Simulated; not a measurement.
## Carriers in Bi2Se3 (Paraguanajuatite)

Wanted: the gap, valleys, effective masses and constant-relaxation-time transport of Bi2Se3 (Paraguanajuatite).

Main program and level: unnamed code; DFT PBEsol, scalar-relativistic, plane waves, PAW.

**What experiment says.**

“Pb induces superconductivity in Bi2Se3 analyzed by point contact spectroscopy” (2016, arxiv:1512.09098) reports for Bi2Se3, rhombohedral, quintuple-layer structure, by X-ray diffraction, Le Bail fit (single crystal grown from the melt, annealed at 630 C and water quenched): lattice constant a (a, hexagonal setting) 4.1265 ± 0.0001 Å [measurement temperature not stated in the passage; Le Bail fit]; lattice constant c (c, hexagonal setting) 28.6349 ± 0.0002 Å [measurement temperature not stated in the passage; Le Bail fit].

“Pressure-induced phase transition in Bi2Se3 at 3 GPa: electronic topological transition or not?” (2016, arxiv:1602.05854) quotes from earlier work for Bi2Se3, rhombohedral alpha (bulk crystal): band gap (bulk band gap, quoted from earlier experiment) about 0.35 eV [literature value quoted in passing; method, temperature and doping not given].

For Bi2Se3, rhombohedral tetradymite type (quoted from earlier work), “Nuclear magnetic resonance as a probe of electronic states of Bi2Se3” (2013, arxiv:1304.6768) quotes earlier work: effective mass (conduction electron effective mass from ARPES) 0.19 m0 [literature ARPES value used as input to the Pauli susceptibility; sample doping and …].

Report form: the programs' logs are mostly left out.

## 1. Starting point

It takes space group R-3m (No. 166, trigonal). The conventional cell has a = 4.143 Å, b = 4.143 Å, c = 28.636 Å, α = 90.00°, β = 90.00°, γ = 120.00°. Nearest to Bi lie 6 Se at 2.85 to 3.07 Å. Nearest to Se lie 6 Bi at 3.07 Å. Nearest to Se lie 3 Bi at 2.85 Å. Farther neighbours and most contacts between anions are not listed.

## 2. A first look on a coarse mesh

A cheap first run: it tells metal from semiconductor and sets the mesh and the occupations of what follows.

input.yaml

```yaml
crystal:
  lattice:
    - [2.0715, 1.195981, 9.545333]
    - [-2.0715, 1.195981, 9.545333]
    - [0.0, -2.391962, 9.545333]
  atoms:
    - { symbol: Bi, position: [0.4008, 0.4008, 0.4008] }
    - { symbol: Bi, position: [0.5992, 0.5992, 0.5992] }
    - { symbol: Se, position: [1.0, 0.0, 0.0] }
    - { symbol: Se, position: [0.2117, 0.2117, 0.2117] }
    - { symbol: Se, position: [0.7883, 0.7883, 0.7883] }
kpoints:
  mp_grid: { grid: [6, 6, 6] }
hamiltonian:
  xc: pbesol
scf:
  occupations: { method: gaussian, width: 0.1 }
output:
  forces: true
  stress: true
  eigenvalues: true
```

Launch:

```console
dft run input.yaml --threads 16 --pin off --max-ram 61440MiB --backend cuda --events-out ev --progress --plain --runs-dir out
```

Wall time 2.2 s (1 × NVIDIA GB200 with 16 threads of Arm Neoverse V2, shared host); peak memory 1.1 GiB.

This step gave:

* free energy: -40758.5134 eV
* energy at zero smearing: -40758.5133 eV
* pressure: -0.3459 GPa
* energy per atom: -8151.7027 eV
* volume per atom: 28.38 Å³
* VBM k: 0, 0, 0
* CBM k: 0, 0, 0
* gap on the ground-state mesh: 0.1443 eV
* direct gap on the ground-state mesh: 0.1443 eV

Force by atom:

```csv
atom,x (eV/Å),y (eV/Å),z (eV/Å),size
Bi1,0.000,0.000,-0.179,0.179
Bi2,0.000,0.000,0.179,0.179
Se3,0.000,0.000,0.000,0.000
Se4,0.000,0.000,-0.080,0.080
Se5,0.000,0.000,0.080,0.080
```

The cell starts near rest (-0.3 GPa), and the mesh shows a gap of 0.14 eV.

## 3. Relaxing the structure

Band edges move by tens of meV for each per cent of volume, so cell and ions are relaxed before anything is read from the bands.

input.yaml, the sections that differ from step 2:

```yaml
kpoints:
  mp_grid: { grid: [12, 12, 12] }
scf:
  occupations: { method: gaussian, width: 0.01 }
relax:
  adjacent_minimum: "off"
  f_tol: 0.005
  max_steps: 80
  cell: { stress_tol: 0.05 }
# crystal, hamiltonian, output: as in step 2
```

Elapsed: 5.5 s, on 1 × NVIDIA GB200 with 16 threads; peak memory 1.1 GiB; 23 s of CPU time.

Relaxation path:

```csv
step,energy less that of the first step (eV),largest force component (eV/Å),pressure (GPa),volume (Å³)
1,0.0000,0.1517,-0.31,141.89
2,0.0022,0.2304,0.25,140.28
3,-0.0037,0.0032,-0.02,140.94
4,-0.0035,0.0032,-0.02,140.94
```

The log counts 1 steps on a newly chosen plane-wave basis, not all of them marked here; energy and pressure can jump at such steps. Relaxation step 2 was tried and not accepted.

The run keeps the 12 symmetry operations that it works with, so distortions that break them were not tested.

```csv
"conventional cell, symmetrised",before,after,change
a (Å),4.143,4.130,-0.3 %
b (Å),4.143,4.130,-0.3 %
c (Å),28.636,28.620,-0.1 %
volume (Å³/atom),28.38,28.19,-0.7 %
```

The atoms that moved most (Å, as changes of fractional coordinates times the final cell):

```csv
atom,dx,dy,dz,length
Bi1,0.000,0.000,-0.016,0.016
Bi2,0.000,0.000,0.016,0.016
```

Final coordinates:

```cif
data_structure
_symmetry_space_group_name_H-M 'P 1'
_symmetry_Int_Tables_number 1
_cell_length_a 9.8334
_cell_length_b 9.8334
_cell_length_c 9.8334
_cell_angle_alpha 24.246
_cell_angle_beta 24.246
_cell_angle_gamma 24.246
_cell_volume 140.94
loop_
_atom_site_label
_atom_site_type_symbol
_atom_site_fract_x
_atom_site_fract_y
_atom_site_fract_z
_atom_site_occupancy
Bi1 Bi 0.40026 0.40026 0.40026 1
Bi2 Bi 0.59974 0.59974 0.59974 1
Se3 Se 0.00000 0.00000 0.00000 1
Se4 Se 0.21164 0.21164 0.21164 1
Se5 Se 0.78836 0.78836 0.78836 1
```

This step gave:

| Property | Result |
| --- | --- |
| free energy | -40758.5147 eV |
| pressure | -0.01748 GPa |
| energy per atom | -8151.7029 eV |
| volume per atom | 28.19 Å³ |
| gap on the ground-state mesh | 0.1227 eV |
| direct gap on the ground-state mesh | 0.1227 eV |

The relaxation ends with a largest force component of 0.0032 eV/Å and a pressure of -0.02 GPa.

## 4. Tighter thresholds

The runs that follow take small differences, which need a base closer to rest than an ordinary relaxation gives.

input.yaml, the sections that differ from step 3:

```yaml
crystal:
  lattice:
    - [2.0651702657, 1.1923266088, 9.5399065714]
    - [-2.0651702657, 1.1923266088, 9.5399065714]
    - [0.0, -2.3846532177, 9.5399065714]
  atoms:
    - { symbol: Bi, position: [0.4002584122, 0.4002584122, 0.4002584122] }
    - { symbol: Bi, position: [0.5997415878, 0.5997415878, 0.5997415878] }
    - { symbol: Se, position: [1.0, 0.0, 0.0] }
    - { symbol: Se, position: [0.2116390562, 0.2116390562, 0.2116390562] }
    - { symbol: Se, position: [0.7883609438, 0.7883609438, 0.7883609438] }
relax:
  adjacent_minimum: "off"
  f_tol: 0.001
  max_steps: 60
  cell: { stress_tol: 0.01 }
# kpoints, hamiltonian, scf, output: as in step 3
```

Elapsed: 6.8 s, on 1 × NVIDIA GB200 with 16 threads; peak memory 1.2 GiB.

Little changed from the start: no atom moved by 0.005 Å and no cell edge by 0.1 %.

Numbers from this step:

* pressure: -0.001330 GPa
* volume per atom: 28.18 Å³
* gap on the ground-state mesh: 0.1219 eV
* direct gap on the ground-state mesh: 0.1219 eV

For the gap on the ground-state mesh, step 3 gave 0.123 eV; this run, with other force threshold, gives 0.122 eV.

## 5. Bands over the whole zone

Transport needs the bands over the whole zone. They are solved at fixed density on 12×12×12 points, with empty bands.

input.yaml

```yaml
crystal:
  lattice:
    - [2.06510873, 1.1922910811, 9.53835432]
    - [-2.06510873, 1.1922910811, 9.53835432]
    - [0.0, -2.3845821623, 9.53835432]
  atoms:
    - { symbol: Bi, position: [0.4002414184, 0.4002414184, 0.4002414184] }
    - { symbol: Bi, position: [0.5997585816, 0.5997585816, 0.5997585816] }
    - { symbol: Se, position: [1.0, 0.0, 0.0] }
    - { symbol: Se, position: [0.2116489415, 0.2116489415, 0.2116489415] }
    - { symbol: Se, position: [0.7883510585, 0.7883510585, 0.7883510585] }
kpoints:
  mp_grid: { grid: [12, 12, 12] }
  band_path:
    path:
      - [[0.0, 0.0, 0.0], [0.5, 0.0, 0.0], [0.5, 0.17708328, -0.17708328]]
      - [[0.82291672, 0.5, 0.17708328], [0.5, 0.5, 0.5], [0.0, 0.0, 0.0], [0.33854164, 0.0, -0.33854164]]
      - [[0.66145836, 0.33854164, 0.0], [0.5, 0.5, 0.0], [0.66145836, 0.66145836, 0.17708328], [0.5, 0.5, 0.5]]
    npoints: 8
hamiltonian:
  xc: pbesol
scf:
  occupations: { method: gaussian, width: 0.01 }
  n_extra_bands: 11
output:
  eigenvalues: true
  boltztrap: { nscf_kmesh: [12, 12, 12] }
checkpoint:
  read: start.run
  write: ck
  compress: false
  write_wavefunctions: false
  write_every: 100000
```

The job ended after 2.6 s (1 × NVIDIA GB200 with 16 threads; peak memory 1.2 GiB).

Electronic bands along the path, in eV, zero at the Fermi level of the run; v1 is the highest filled band, c1 the lowest empty one:

```csv
point,v4,v3,v2,v1,c1,c2,c3,c4
Γ,-1.91,-1.29,-1.29,-0.06,0.06,1.27,1.27,2.02
halfway,-1.97,-1.34,-1.25,-0.61,1.08,1.85,2.06,2.68
L,-3.08,-2.29,-1.33,-0.64,0.70,1.78,2.87,3.02
halfway,-2.54,-2.26,-1.81,-1.40,2.13,2.45,3.07,3.16
B1,-2.76,-2.01,-1.17,-0.80,1.50,2.10,2.75,3.69
jump to B,-2.76,-2.01,-1.17,-0.80,1.50,2.10,2.75,3.69
halfway,-1.85,-1.78,-1.25,-1.09,1.75,2.18,2.35,2.55
Z,-1.62,-1.49,-1.49,-0.59,0.55,1.58,1.58,1.94
halfway,-1.79,-1.37,-1.37,-0.39,0.38,1.41,1.41,1.98
Γ,-1.91,-1.29,-1.29,-0.06,0.06,1.27,1.27,2.02
halfway,-2.67,-1.21,-0.78,-0.69,1.21,1.54,2.03,3.08
X,-3.12,-1.86,-1.34,-0.78,1.51,2.40,2.48,3.94
jump to Q,-3.12,-1.86,-1.34,-0.78,1.51,2.40,2.48,3.94
halfway,-3.21,-1.34,-0.88,-0.63,1.16,1.42,2.02,3.79
F,-2.02,-1.99,-1.76,-1.10,1.20,1.83,2.46,2.90
halfway,-2.28,-1.73,-1.72,-1.15,1.21,1.83,2.39,2.89
P1,-2.53,-1.63,-1.50,-1.25,1.20,1.89,2.22,2.87
halfway,-2.24,-1.58,-1.29,-0.50,0.94,1.80,2.40,2.75
Z,-1.62,-1.49,-1.49,-0.59,0.55,1.58,1.58,1.94
```

On this path the gap is direct, 0.12 eV, with the valence top at Γ and the conduction bottom at Γ.

## 6. Search between mesh points

An extremum need not lie on a mesh point. Small steps around each candidate give slope and curvature, and a Newton step moves towards the true extremum.

input.yaml, the sections that differ from step 5:

```yaml
kpoints:
  mp_grid: { grid: [12, 12, 12] }
output:
  eigenvalues: true
  eigenstates:
    kpoints:
      - [0.166666667, 0.166666667, -0.5]
      - [0.190910138, 0.142423195, -0.5]
      - [0.180663641, 0.180663641, -0.527993949]
      - [0.278642765, 0.278642765, -0.388023901]
      - [0.193706745, 0.159421299, -0.519794711]
      - [0.173912034, 0.139626588, -0.480205289]
      - [0.262988448, 0.228703002, -0.420820941]
      - [0.104630331, 0.070344885, -0.579179059]
      [... 30 more points cut here ...]
# crystal, hamiltonian, scf, checkpoint: as in step 5
```

Wall time 2.5 s (1 × NVIDIA GB200 with 16 threads); peak memory 1.1 GiB.

## 7. Search between mesh points

input.yaml, the sections that differ from step 6:

```yaml
output:
  eigenvalues: true
  eigenstates:
    kpoints:
      - [0.191278315, 0.191278315, -0.506387354]
      - [0.199359472, 0.183197158, -0.506387354]
      - [0.195943973, 0.195943973, -0.51571867]
      - [0.228603681, 0.228603681, -0.469061987]
      - [0.200291675, 0.188863193, -0.512985591]
      - [0.193693438, 0.182264956, -0.499789116]
      - [0.223385576, 0.211957094, -0.479994334]
      - [0.170599537, 0.159171055, -0.532780373]
      [... 30 more points cut here ...]
# crystal, kpoints, hamiltonian, scf, checkpoint: as in step 6
```

Wall time 3.8 s (1 × NVIDIA GB200 with 16 threads); peak memory 1.1 GiB.

## 8. Curvature at the band edges

Central differences along 13 directions give the curvature at each extremum. Two step lengths are used, which the caption names.

input.yaml, the sections that differ from step 7:

```yaml
output:
  eigenvalues: true
  eigenstates:
    kpoints:
      - [0.0, 0.0, 0.0]
      - [0.002629378, -0.002629378, 0.0]
      - [0.001518072, 0.001518072, -0.003036144]
      - [0.01214461, 0.01214461, 0.01214461]
      - [0.00293269, -0.000785812, -0.002146878]
      - [0.000785812, -0.00293269, 0.002146878]
      - [0.010446787, 0.006728285, 0.008587536]
      - [-0.006728285, -0.010446787, -0.008587536]
      [... 257 more points cut here ...]
# crystal, kpoints, hamiltonian, scf, checkpoint: as in step 7
```

The job ended after 2.6 s (1 × NVIDIA GB200 with 16 threads; peak memory 1.3 GiB).

This step gave:

| Property | Result |
| --- | --- |
| gap | 0.1219 eV |
| least direct gap at the extrema | 0.1219 eV |

Principal masses from central differences at 0.008 and 0.03 1/Å; none where several bands meet, where no mass tensor could be fitted or where the gap at the point is too small for a parabola; further search points (duplicates, points on the flank of a listed extremum, points without a mass tensor) are left out. Band extrema:

```csv
band,point,k1,k2,k3,valleys in the zone,degeneracy,E - E_VBM (eV),direct gap there (eV),m1 (m_e),m2 (m_e),m3 (m_e),DOS mass of one valley (m_e),conductivity mass (m_e),non-parabolicity (1/eV)
conduction,"(0,0,0)",0,0,0,1,1,0.1219,0.1219,0.0786,0.0897,0.0897,0.0859,0.0857,3.9
conduction,"(0.18,0.18,0.49)",0.1818,0.1818,0.4856,6,1,0.7278,1.064,0.107,0.152,0.542,0.207,0.169,1.1
conduction,"(0,0,-0.5)",0,0,-0.5,3,1,0.7606,1.34,0.0955,0.15,3.77,0.378,0.173,0.99
valence,"(0,0,0)",0,0,0,1,1,0,0.1219,0.078,0.143,0.143,0.117,0.112,5.8
```

Cartesian directions of the cell. Directional masses, by row:

```csv
band,point,branch from the edge,offset from the edge (eV),m along 100 (m_e),m along 010 (m_e),m along 001 (m_e),m along 110 (m_e),m along 101 (m_e),m along 011 (m_e),m along 111 (m_e)
conduction,"(0,0,0)",1,0,0.0896,0.0896,0.0783,0.0896,0.0839,0.0841,0.0856
conduction,"(0.18,0.18,0.49)",1,0,0.107,0.509,0.155,0.177,0.127,0.289,0.184
conduction,"(0,0,-0.5)",1,0,0.0954,2.4,0.154,0.183,0.118,0.404,0.195
valence,"(0,0,0)",1,0,0.143,0.143,0.0777,0.143,0.101,0.101,0.112
```

The refined gap is 0.122 eV, within a few meV of the value on the ground-state mesh. Spin–orbit coupling is left out, and with these heavy atoms it can move the edges and change the masses.

(Continued in part 2 of 2.)

[Launcher and loader lines and one remark on files are left out of these logs.]

[Logs are printed without paths, hosts, clocks, repeated set-up lines and the standing remarks that a program may print on its own settings, such as how far it seeks lower states.]

[Hosts, paths, dates, database ids (printed as entryN), source tags and the programs' standing remarks are cut or masked in the printed files.]
